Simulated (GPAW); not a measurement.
# Li K ELNES/XANES of LiMoO2 (C2/m) from DFT, part 3 of 4

Aim: the near-edge shape at the Li K edge of LiMoO2 (C2/m), and what the core hole does to it.

GPAW 26.7.0; X-ray absorption from dipole matrix elements to empty bands, plane-wave PAW LDA.

So far. Step 4 (Spectrum without a core hole, Li atom 8): Main maxima below 24 eV (height): 2.4 eV (0.37), 8.4 eV (1.34) and 12.3 eV (2.40). 

**6. Spectrum with XCH, Li atom 7**

The holes are 6.8 Å apart. In GPAW the data set carries the hole's charge, so charge=0 means a charged cell and charge=-1 a neutral one. The excited electron is kept in the cell, where it fills the lowest empty states and screens the hole. After the field has converged, empty bands are computed with the density fixed and the dipole matrix elements are summed.

File xas.py:

```python
import numpy as np
from ase import Atoms
from ase.parallel import parprint, paropen
from gpaw import GPAW, PW, FermiDirac, Mixer, MixerDif, setup_paths
from gpaw.test import gen
setup_paths.insert(0, '.')
gen('Li', name='fch1s', xcname='LDA', corehole=(1, 0, 1), write_xml=True)
from gpaw.mpi import world
world.barrier()

atoms = Atoms('Mo8O16Li8',
    cell=[[4.484917, -1.555547, 4.935877],
     [5.260868, 4.666641, 0],
     [-6.036819, 1.555547, 4.935877]],
    scaled_positions=[[0.67303825, 0.3765115, 0.54350375],
     [0.17303825, 0.3765115, 0.04350375],
     [0.42303825, 0.8765115, 0.79350375],
     [0.92303825, 0.8765115, 0.29350375],
     [0.57696175, 0.1234885, 0.20649625],
     [0.07696175, 0.1234885, 0.70649625],
     [0.32696175, 0.6234885, 0.45649625],
     [0.82696175, 0.6234885, 0.95649625],
     [0.95909175, 0.4297015, 0.66998725],
     [0.45909175, 0.4297015, 0.16998725],
     [0.70909175, 0.9297015, 0.91998725],
     [0.20909175, 0.9297015, 0.41998725],
     [0.29090825, 0.0702985, 0.08001275],
     [0.79090825, 0.0702985, 0.58001275],
     [0.04090825, 0.5702985, 0.33001275],
     [0.54090825, 0.5702985, 0.83001275],
     [0.88966925, 0.3069145, 0.96892575],
     [0.38966925, 0.3069145, 0.46892575],
     [0.63966925, 0.8069145, 0.21892575],
     [0.13966925, 0.8069145, 0.71892575],
     [0.36033075, 0.1930855, 0.78107425],
     [0.86033075, 0.1930855, 0.28107425],
     [0.11033075, 0.6930855, 0.03107425],
     [0.61033075, 0.6930855, 0.53107425],
     [0, 0, 0],
     [0.5, 0, 0.5],
     [0.75, 0.5, 0.25],
     [0.25, 0.5, 0.75],
     [0.625, 0.25, 0.875],
     [0.125, 0.25, 0.375],
     [0.375, 0.75, 0.125],
     [0.875, 0.75, 0.625]],
    pbc=True)
atoms.calc = calc = GPAW(legacy_gpaw=True, mode=PW(500), xc='LDA', setups={24: 'fch1s'},
    kpts={'size': (3, 3, 3), 'gamma': True}, occupations=FermiDirac(0.1),
    charge=-1, mixer=Mixer(0.1, 5, 50), maxiter=150,
    convergence={'density': 0.0001}, txt='scf.txt')
energy = atoms.get_potential_energy() + calc.get_reference_energy()
ef = calc.get_fermi_level()
out = dict(energy=energy, fermi=ef, forces=atoms.get_forces().tolist())
parprint(f'all-electron energy {energy:.4f} eV, Fermi level {ef:.4f} eV')
ev = np.array([[calc.get_eigenvalues(k, s) for k in range(len(calc.get_ibz_k_points()))] for s in range(calc.get_number_of_spins())])
out['homo'], out['lumo'], out['counts'] = ev[ev < ef].max(), ev[ev > ef].min(), sorted(set((ev < ef).sum((0, 2)).tolist()))
out['filled'] = (ev[:, 0] < ef).sum(1).tolist()

from ase.units import Ha
from gpaw.xas import dipole_matrix_elements
nb = int(calc.get_number_of_electrons() / 2) + 235
top, nb = nb, nb + 8 + nb // 12
nscf = calc.fixed_density(kpts={'size': (3, 4, 3), 'gamma': True}, nbands=nb,
    convergence={'bands': top, 'eigenstates': 1e-5}, maxiter=60, txt='nscf.txt')
cell = atoms.cell.array
ops = [cell.T @ U.T @ np.linalg.inv(cell.T) for U in nscf.wfs.kd.symmetry.op_scc]
E = np.arange(-6, 34, 0.1)
fwhm = np.interp(E, [4, 25], [0.9, 3.5])
Y, X, zero, highest = 0, 0, 1e9, 1e9
for spin in range(nscf.get_number_of_spins()):
    wfs = nscf.wfs
    A = dipole_matrix_elements(wfs.setups[24])
    eps = np.zeros((wfs.kd.nibzkpts, nb))
    d = np.zeros((3, A.shape[1], wfs.kd.nibzkpts, nb), complex)
    for kpt in wfs.kpt_u:
        if kpt.s == spin and 24 in kpt.P_ani:
            eps[kpt.k] = kpt.eps_n * Ha
            d[:, :, kpt.k] = (kpt.weight * wfs.nspins / 2) ** 0.5 * np.inner(A, kpt.P_ani[24])
    world.sum(eps)
    world.sum(d)
    T = np.einsum('amkn,bmkn->abkn', d, d.conj()).real
    T = sum(np.einsum('ai,ijkn,bj->abkn', R, T, R) for R in ops) / len(ops)
    empty = eps > ef
    zero, highest = min(zero, eps[empty].min()), min(highest, eps[:, top - 1].min())
    lines = [(eps, T, empty)] if spin == 0 else lines + [(eps, T, empty)]
for eps, T, empty in lines:
    f = np.einsum('aakn->akn', T).reshape(3, -1)
    x = eps.ravel() - zero
    w = np.interp(x, E, fwhm) / 2.35482
    g = np.exp(-0.5 * ((E[:, None] - x) / w) ** 2) / (w * (2 * np.pi) ** 0.5)
    Y = Y + (f * empty.ravel()) @ g.T
    X = X + (f * ~empty.ravel()) @ g.T
out.update(E=E.round(2).tolist(), xas=Y.tolist(), xes=X.tolist(), zero=zero, valid=highest - zero, nk=len(eps), nb=nb)
for i in range(0, len(E), 10):
    parprint(f'{E[i]:7.2f}', *(f'{v:10.3e}' for v in Y[:, i]))
import json
with paropen('out.json', 'w') as f:
    json.dump(out, f)
```

Command:

```sh
> OMP_NUM_THREADS=1 mpirun -n 4 gpaw python xas.py
```

Numbers of over 12 decimals in the logs are rounded to 6 here.

The log of the run:

```text
Input parameters:
  charge: -1
  convergence: {density: 0.0001}
  kpts: {gamma: True,
         size: (3, 3, 3)}
  maxiter: 150
  mixer: {backend: pulay,
          beta: 0.1,
          method: separate,
          nmaxold: 5,
          weight: 50}
  mode: {ecut: 500.0,
         name: pw}
  occupations: {fixmagmom: False,
                name: fermi-dirac,
                width: 0.1}
  setups: {24: fch1s}

Initialize ...

[... PAW data sets ...]

Reference energy: -914134.515163  # eV

Spin-paired calculation

[... convergence settings ...]
Symmetries present (total): 2
  [... symmetry matrices ...]

27 k-points: 3 x 3 x 3 Monkhorst-Pack grid
14 k-points in the irreducible part of the Brillouin zone
       k-points in crystal coordinates                weights
   0:     0.00000000    0.00000000    0.00000000          1/27
   1:     0.00000000    0.00000000    0.33333333          2/27
   2:     0.00000000    0.33333333   -0.33333333          2/27
   3:     0.00000000    0.33333333    0.00000000          2/27
   4:     0.00000000    0.33333333    0.33333333          2/27
   5:     0.33333333   -0.33333333   -0.33333333          2/27
   6:     0.33333333   -0.33333333    0.00000000          2/27
   7:     0.33333333   -0.33333333    0.33333333          2/27
   8:     0.33333333    0.00000000   -0.33333333          2/27
   9:     0.33333333    0.00000000    0.00000000          2/27
          ...
  13:     0.33333333    0.33333333    0.33333333          2/27

Wave functions: Plane wave expansion
  Cutoff energy: 500.000 eV
  Number of coefficients (min, max): 8183, 8227
  Pulay-stress correction: 0.000000 eV/Ang^3 (de/decut=0.000000)
  Using FFTW library
  Wavefunction extrapolation:
    Improved wavefunction reuse through dual PAW basis

Occupation numbers: Fermi-Dirac:
  width: 0.1000  # eV

Eigensolver
   Davidson(niter=2)

Densities:
  Coarse grid: 36*40*42 grid
  Fine grid: 72*80*84 grid
  Total Charge: 0.000000

Density mixing:
  Method: separate
  Backend: pulay
  Linear mixing parameter: 0.1
  old densities: 5
  Width of damping distribution: 1.1
  Damping of long wavelength oscillations: 50

[... Hamiltonian set-up ...]
Number of atoms: 32
Number of atomic orbitals: 200
Number of bands in calculation: 135
Number of valence electrons: 217
Bands to converge: occupied

... initialized

Initializing position-dependent things.

Density initialized from atomic densities
Creating initial wave functions:
  135 bands from LCAO basis set

               O    Mo  O

                  O   Oo   Li
             Li                   Mo
                O   Mo   O
           O   Li  O           O
             Li  O    MO  OLi
        Mo
                    Mo  O    Li
               Li
                  O   Mo   O

               Li

Atomic positions and initial magnetic moments

Positions:
   0 Mo     1.718264    1.555547    6.004702    ( 0.0000,  0.0000,  0.0000)
   1 Mo     2.494215    1.555547    1.068825    ( 0.0000,  0.0000,  0.0000)
   2 Mo     1.718264    4.666641    6.004702    ( 0.0000,  0.0000,  0.0000)
   3 Mo     6.979132    3.111094    6.004702    ( 0.0000,  0.0000,  0.0000)
   4 Mo     1.990702   -0.000000    3.867052    ( 0.0000,  0.0000,  0.0000)
   5 Mo    -3.270166    1.555547    3.867052    ( 0.0000,  0.0000,  0.0000)
   6 Mo     1.990702    3.111094    3.867052    ( 0.0000,  0.0000,  0.0000)
[...]
29 Li    -0.387976    1.555547    2.467938    ( 0.0000,  0.0000,  0.0000)
  30 Li     4.872892    3.111094    2.467938    ( 0.0000,  0.0000,  0.0000)
  31 Li     4.096942    3.111094    7.403815    ( 0.0000,  0.0000,  0.0000)

Unit cell:
           periodic     x           y           z      points  spacing
  1. axis:    yes    4.484917   -1.555547    4.935877    36     0.1786
  2. axis:    yes    5.260868    4.666641    0.000000    40     0.1490
  3. axis:    yes   -6.036819    1.555547    4.935877    42     0.1698

  Lengths:   6.848145   7.032373   7.951465
  Angles:  115.985223  95.407417  70.171931

Effective grid spacing dv^(1/3) = 0.1748

iter:   1  -314.269407
iter:   2  -286.792074   -0.29  -0.94
iter:   3  -277.468445   -0.38  -1.13
iter:   4  -275.705910   -0.58  -1.30
iter:   5  -275.588592   -1.64  -1.45
iter:   6  -275.623303   -1.53  -1.53
iter:   7  -275.219478   -1.70  -1.80
iter:   8  -275.317747   -1.76  -2.24
iter:   9  -275.212693c  -2.13  -2.22
iter:  10  -275.172597   -3.47  -2.45
iter:  11  -275.168855c  -3.93  -2.93
iter:  12  -275.168345c  -4.58  -3.11
iter:  13  -275.168209c  -5.04  -3.19
iter:  14  -275.168040c  -5.41  -3.26
iter:  15  -275.167952c  -5.44  -3.37
iter:  16  -275.167941c  -6.05  -3.58
iter:  17  -275.167921c  -6.64  -3.70
iter:  18  -275.167901c  -6.54  -3.89
iter:  19  -275.167893c  -7.20  -4.09c
iter:  20  -275.167881c  -6.97  -4.16c
iter:  21  -275.167878c  -7.57c -4.28c

Converged after 21 iterations.

Dipole moment: (0.000000, 0.000000, -0.000000) |e|*Ang

Energy contributions relative to reference atoms: (reference = -914134.515163)

Kinetic:        -67.449579
Potential:       +4.649656
External:        +0.000000
XC:            -209.814601
Entropy (-ST):   -0.244325
Local:           -2.431191
SIC:             +0.000000
--------------------------
Free energy:   -275.290041
Extrapolated:  -275.167878

Showing only first 2 kpts
 Kpt  Band  Eigenvalues  Occupancy
  0   106      8.26588    1.99909
  0   107      8.79894    1.82765
  0   108      9.16172    0.43970
  0   109      9.17485    0.39632

  1   106      8.70422    1.92944
  1   107      8.80461    1.81850
  1   108      8.93326    1.46916
[...]
Fermi level: 9.03506

No gap
No difference between direct/indirect transitions

Forces in eV/Ang:
  0 Mo   -0.30855    0.26301   -0.61883
  1 Mo    0.16962    0.01260   -0.31638
  2 Mo    0.30418   -0.27660   -0.81613
  3 Mo   -0.61832    0.00053   -0.50228
  4 Mo   -0.30418    0.27660    0.81613
  5 Mo    0.61832   -0.00053    0.50228
  6 Mo    0.30855   -0.26301    0.61883
[...]
29 Li   -0.02768    0.10578    0.19996
 30 Li   -0.03175   -0.09665    0.20057
 31 Li    0.02768   -0.10578   -0.19996
Scalar-relativistic atomic LDA calculation for Li (Lithium, Z=3)
Core hole in 1s state (1s occupation: 1.0)
300 radial gridpoints.
|------------------------------------------------|
|------------------------------------------------|
[... the atom generator's iteration count ...]

Energy contributions:
-------------------------
Kinetic:       +4.802428
XC:            -0.868730
Potential:     -8.792701
-------------------------
Total:         -4.859003

state      eigenvalue         ekin         rmax
-----------------------------------------------
1s^1.0 :    -3.111117     4.172383        0.342
2s^1.0 :    -0.451969     0.630045        2.146
2p^0.0 :    -0.373048     0.566752        1.896
-----------------------------------------------
(units: Bohr and Hartree)

Generating PAW setup
Kinetic energy of the core from tauc = 4.172937
Cutoffs:
rc(s)=2.000
rc(p)=2.000
rc(d)=2.000
rc(vbar)=1.800
rc(comp)=2.000
rc(nct)=2.000

Kinetic energy of the core states: 4.172383
Charge: 1.0
Core electrons: 1.0
Valence electrons: 1.0
Pseudo-core charge: 0.040575
Shape function alpha=2.500
Pseudo-electron charge 1.068451
state    eigenvalue         norm
--------------------------------
2s(1) :    -0.451969     1.027876
*s    :     0.548031
2p(0) :    -0.373048     0.945113
*p    :     0.626952
*d    :     0.000000
--------------------------------

Diagonalizing with gridspacing h=0.050

state   all-electron     PAW
-------------------------------
2s:      -0.451969    -0.451984
2p:      -0.373048    -0.373160
*d:                   -0.093511
*f:                   -0.020693
-------------------------------
all-electron energy -914409.6830 eV, Fermi level 9.0351 eV
[...]
31.00  9.374e-04  1.227e-03  1.293e-03
  32.00  8.981e-04  1.291e-03  1.291e-03
  33.00  9.030e-04  1.294e-03  1.286e-03
```

The job ended after 27 min (4 MPI ranks of Arm Neoverse N1, shared host; peak memory 1.1 GiB).

The Li K spectrum, Li atom 7, excited-electron core hole (neutral cell) (energy from the lowest empty level; intensity scaled to a mean of 1 over the first 20 eV; polarised curves are means over the symmetry-equivalent atoms):

| E (eV) | isotropic | ε ∥ x | ε ∥ y | ε ∥ z |
| --- | --- | --- | --- | --- |
| -2.0 | 0.00 | 0.00 | 0.00 | 0.00 |
| -1.4 | 0.00 | 0.00 | 0.00 | 0.00 |
| -0.8 | 0.00 | 0.00 | 0.00 | 0.00 |
| -0.2 | 0.02 | 0.02 | 0.02 | 0.02 |
| 0.4 | 0.17 | 0.17 | 0.11 | 0.22 |
| 1.0 | 0.57 | 0.63 | 0.33 | 0.74 |
| 1.6 | 1.39 | 1.65 | 0.94 | 1.57 |
| 2.2 | 1.34 | 1.43 | 1.36 | 1.23 |
| 2.8 | 0.57 | 0.67 | 0.55 | 0.48 |
| 3.4 | 1.13 | 1.24 | 0.65 | 1.49 |
| 4.0 | 3.09 | 2.56 | 2.64 | 4.08 |
| 4.6 | 3.68 | 2.67 | 4.27 | 4.11 |
| 5.2 | 2.96 | 2.97 | 3.62 | 2.28 |
| 5.8 | 2.47 | 3.16 | 2.76 | 1.49 |
| 6.4 | 1.92 | 2.19 | 2.08 | 1.48 |
| 7.0 | 1.83 | 2.15 | 1.68 | 1.67 |
| 7.6 | 1.72 | 2.05 | 1.57 | 1.53 |
| 8.2 | 1.47 | 1.56 | 1.62 | 1.22 |
| 8.8 | 1.23 | 1.12 | 1.58 | 0.99 |
| 9.4 | 0.95 | 0.70 | 1.24 | 0.91 |
| 10.0 | 0.75 | 0.43 | 0.88 | 0.94 |
| 10.6 | 0.63 | 0.33 | 0.64 | 0.91 |
| 11.2 | 0.52 | 0.29 | 0.49 | 0.79 |
| 11.8 | 0.44 | 0.26 | 0.40 | 0.67 |
| 12.4 | 0.38 | 0.24 | 0.33 | 0.56 |
| 13.0 | 0.32 | 0.26 | 0.26 | 0.45 |
| 13.6 | 0.28 | 0.29 | 0.21 | 0.35 |
| 14.2 | 0.27 | 0.34 | 0.18 | 0.28 |
| 14.8 | 0.27 | 0.39 | 0.18 | 0.24 |
| 15.4 | 0.27 | 0.39 | 0.20 | 0.21 |
| 16.0 | 0.27 | 0.36 | 0.24 | 0.22 |
| 16.6 | 0.29 | 0.33 | 0.29 | 0.25 |
| 17.2 | 0.32 | 0.36 | 0.33 | 0.28 |
| 17.8 | 0.36 | 0.43 | 0.35 | 0.30 |
| 18.4 | 0.39 | 0.52 | 0.35 | 0.31 |
| 19.0 | 0.43 | 0.59 | 0.34 | 0.34 |
| 19.6 | 0.46 | 0.63 | 0.35 | 0.39 |
| 20.2 | 0.49 | 0.63 | 0.39 | 0.46 |
| 20.8 | 0.53 | 0.60 | 0.45 | 0.53 |
| 21.4 | 0.55 | 0.56 | 0.52 | 0.58 |
| 22.0 | 0.57 | 0.52 | 0.57 | 0.61 |
| 22.6 | 0.56 | 0.48 | 0.60 | 0.60 |
| 23.2 | 0.54 | 0.46 | 0.59 | 0.56 |
| 23.8 | 0.50 | 0.45 | 0.56 | 0.50 |
| 24.4 | 0.47 | 0.44 | 0.51 | 0.44 |
| 25.0 | 0.44 | 0.44 | 0.46 | 0.40 |
| 25.6 | 0.42 | 0.44 | 0.42 | 0.39 |
| 26.2 | 0.41 | 0.44 | 0.39 | 0.39 |
| 26.8 | 0.40 | 0.42 | 0.37 | 0.40 |
| 27.4 | 0.39 | 0.41 | 0.35 | 0.41 |
| 28.0 | 0.38 | 0.39 | 0.34 | 0.42 |
| 28.6 | 0.38 | 0.37 | 0.34 | 0.42 |
| 29.2 | 0.38 | 0.35 | 0.35 | 0.42 |
| 29.8 | 0.37 | 0.33 | 0.36 | 0.42 |
| 30.4 | 0.37 | 0.32 | 0.38 | 0.42 |
| 31.0 | 0.37 | 0.30 | 0.40 | 0.42 |
| 31.6 | 0.38 | 0.29 | 0.41 | 0.42 |

Main maxima below 24 eV (height): 1.9 eV (1.58), 4.4 eV (3.77) and 22.2 eV (0.57). 

The total-energy difference is 58.15 eV. One term is added: -3.34 eV, since the hole is spin-paired here and a spin-polarised one costs that much less in the free atom (computed apart). The photon energy is then 54.81 eV. The tabulated edge of the element is 54.7 eV. The functional leaves an error in such absolute values: in the free atom LDA prices this hole 1.0 eV below PBE (computed apart), and PBE is itself good to a few eV.

**7. Spectrum with XCH, Li atom 8**

The holes are 6.8 Å apart. The excited electron is kept in the cell, where it fills the lowest empty states and screens the hole. After the field has converged, empty bands are computed with the density fixed and the dipole matrix elements are summed.

xas.py, as its differences from that of step 6:

```diff
@@ -47,3 +47,3 @@
     pbc=True)
-atoms.calc = calc = GPAW(legacy_gpaw=True, mode=PW(500), xc='LDA', setups={24: 'fch1s'},
+atoms.calc = calc = GPAW(legacy_gpaw=True, mode=PW(500), xc='LDA', setups={28: 'fch1s'},
     kpts={'size': (3, 3, 3), 'gamma': True}, occupations=FermiDirac(0.1),
@@ -72,3 +72,3 @@
     wfs = nscf.wfs
-    A = dipole_matrix_elements(wfs.setups[24])
+    A = dipole_matrix_elements(wfs.setups[28])
     eps = np.zeros((wfs.kd.nibzkpts, nb))
@@ -76,5 +76,5 @@
     for kpt in wfs.kpt_u:
-        if kpt.s == spin and 24 in kpt.P_ani:
+        if kpt.s == spin and 28 in kpt.P_ani:
             eps[kpt.k] = kpt.eps_n * Ha
-            d[:, :, kpt.k] = (kpt.weight * wfs.nspins / 2) ** 0.5 * np.inner(A, kpt.P_ani[24])
+            d[:, :, kpt.k] = (kpt.weight * wfs.nspins / 2) ** 0.5 * np.inner(A, kpt.P_ani[28])
     world.sum(eps)
```

The log of the run:

```text
Input parameters:
  charge: -1
  convergence: {density: 0.0001}
  kpts: {gamma: True,
         size: (3, 3, 3)}
  maxiter: 150
  mixer: {backend: pulay,
          beta: 0.1,
          method: separate,
          nmaxold: 5,
          weight: 50}
  mode: {ecut: 500.0,
         name: pw}
  occupations: {fixmagmom: False,
                name: fermi-dirac,
                width: 0.1}
  setups: {28: fch1s}

Initialize ...

[...]
*p    :     0.626952
*d    :     0.000000
--------------------------------

Diagonalizing with gridspacing h=0.050

state   all-electron     PAW
-------------------------------
2s:      -0.451969    -0.451984
2p:      -0.373048    -0.373160
*d:                   -0.093511
*f:                   -0.020693
-------------------------------
all-electron energy -914409.6287 eV, Fermi level 9.0388 eV
[...]
32.00  9.676e-04  1.191e-03  8.314e-04
  33.00  8.987e-04  1.021e-03  8.167e-04
[key lines of the parts left out:]
Converged after 19 iterations.
Dipole moment: (-1.286038, -0.072903, 0.988040) |e|*Ang
Free energy:   -275.234573
Fermi level: 9.03883
```

Elapsed: 26 min, on 4 MPI ranks; peak memory 1.1 GiB.

The Li K spectrum, Li atom 8, excited-electron core hole (neutral cell) (energy from the lowest empty level; intensity scaled to a mean of 1 over the first 20 eV; polarised curves are means over the symmetry-equivalent atoms):

```csv
E (eV),isotropic,ε ∥ x,ε ∥ y,ε ∥ z
-2.0,0.00,0.00,0.00,0.00
-1.4,0.00,0.00,0.00,0.00
-0.8,0.00,0.00,0.00,0.00
-0.2,0.03,0.03,0.05,0.01
0.4,0.20,0.26,0.27,0.08
1.0,0.85,0.83,1.12,0.62
1.6,1.57,1.45,1.94,1.31
2.2,1.30,1.38,1.47,1.06
2.8,0.85,0.78,1.37,0.41
3.4,2.48,1.92,4.55,0.98
4.0,3.77,4.10,4.92,2.28
4.6,2.32,3.22,1.60,2.14
5.2,1.57,2.09,0.83,1.80
5.8,1.58,2.23,0.94,1.58
6.4,1.56,2.09,0.87,1.73
7.0,1.58,1.68,0.95,2.11
7.6,1.69,1.40,1.32,2.35
8.2,1.64,1.21,1.40,2.31
8.8,1.38,0.93,1.23,1.97
9.4,1.25,0.71,1.20,1.84
10.0,1.19,0.60,1.10,1.86
10.6,1.00,0.56,0.79,1.67
11.2,0.74,0.51,0.48,1.24
11.8,0.53,0.44,0.34,0.80
12.4,0.39,0.38,0.29,0.50
13.0,0.32,0.36,0.26,0.33
13.6,0.28,0.35,0.25,0.24
14.2,0.27,0.34,0.25,0.21
14.8,0.26,0.32,0.25,0.21
15.4,0.26,0.28,0.27,0.22
16.0,0.26,0.25,0.30,0.24
16.6,0.28,0.23,0.34,0.27
17.2,0.31,0.25,0.37,0.30
17.8,0.33,0.30,0.37,0.31
18.4,0.34,0.38,0.36,0.30
19.0,0.37,0.47,0.35,0.28
19.6,0.40,0.55,0.36,0.27
20.2,0.42,0.61,0.39,0.27
20.8,0.45,0.63,0.43,0.28
21.4,0.47,0.62,0.49,0.31
22.0,0.50,0.59,0.55,0.35
22.6,0.53,0.57,0.62,0.40
23.2,0.56,0.56,0.68,0.45
23.8,0.59,0.56,0.72,0.50
24.4,0.61,0.56,0.74,0.54
25.0,0.62,0.56,0.73,0.57
25.6,0.61,0.55,0.70,0.58
26.2,0.58,0.53,0.65,0.56
26.8,0.55,0.51,0.60,0.52
27.4,0.51,0.49,0.56,0.47
28.0,0.47,0.46,0.54,0.41
28.6,0.44,0.44,0.52,0.36
29.2,0.42,0.42,0.52,0.32
29.8,0.40,0.40,0.50,0.29
30.4,0.38,0.37,0.48,0.28
31.0,0.36,0.35,0.45,0.27
31.6,0.34,0.33,0.41,0.27
```

Main maxima below 24 eV (height): 1.7 eV (1.60), 3.9 eV (3.81) and 7.8 eV (1.71). 

The total-energy difference is 58.20 eV. With the free-atom term of -3.34 eV for this edge, the photon energy is 54.86 eV.

(Part 3 of 4 ends here.)

[Banner, clock and machine lines of the logs are left out without a mark of their own.]

[Logs are printed without paths, hosts, clocks, repeated set-up lines and the standing remarks that a program may print on its own settings, such as how far it seeks lower states.]

[Hosts, paths, dates, database ids (printed as entryN), source tags and the programs' standing remarks are cut or masked in the printed files.]

[Lists of maxima count a maximum above −3 eV only where it reaches 4 % of the highest in the window and stands out from its surroundings by 2 % of it (1.5 % where it reaches 55 %); shoulders and weaker maxima are passed over, and of the rest the first, up to two pre-edge ones and the few strongest are named.]
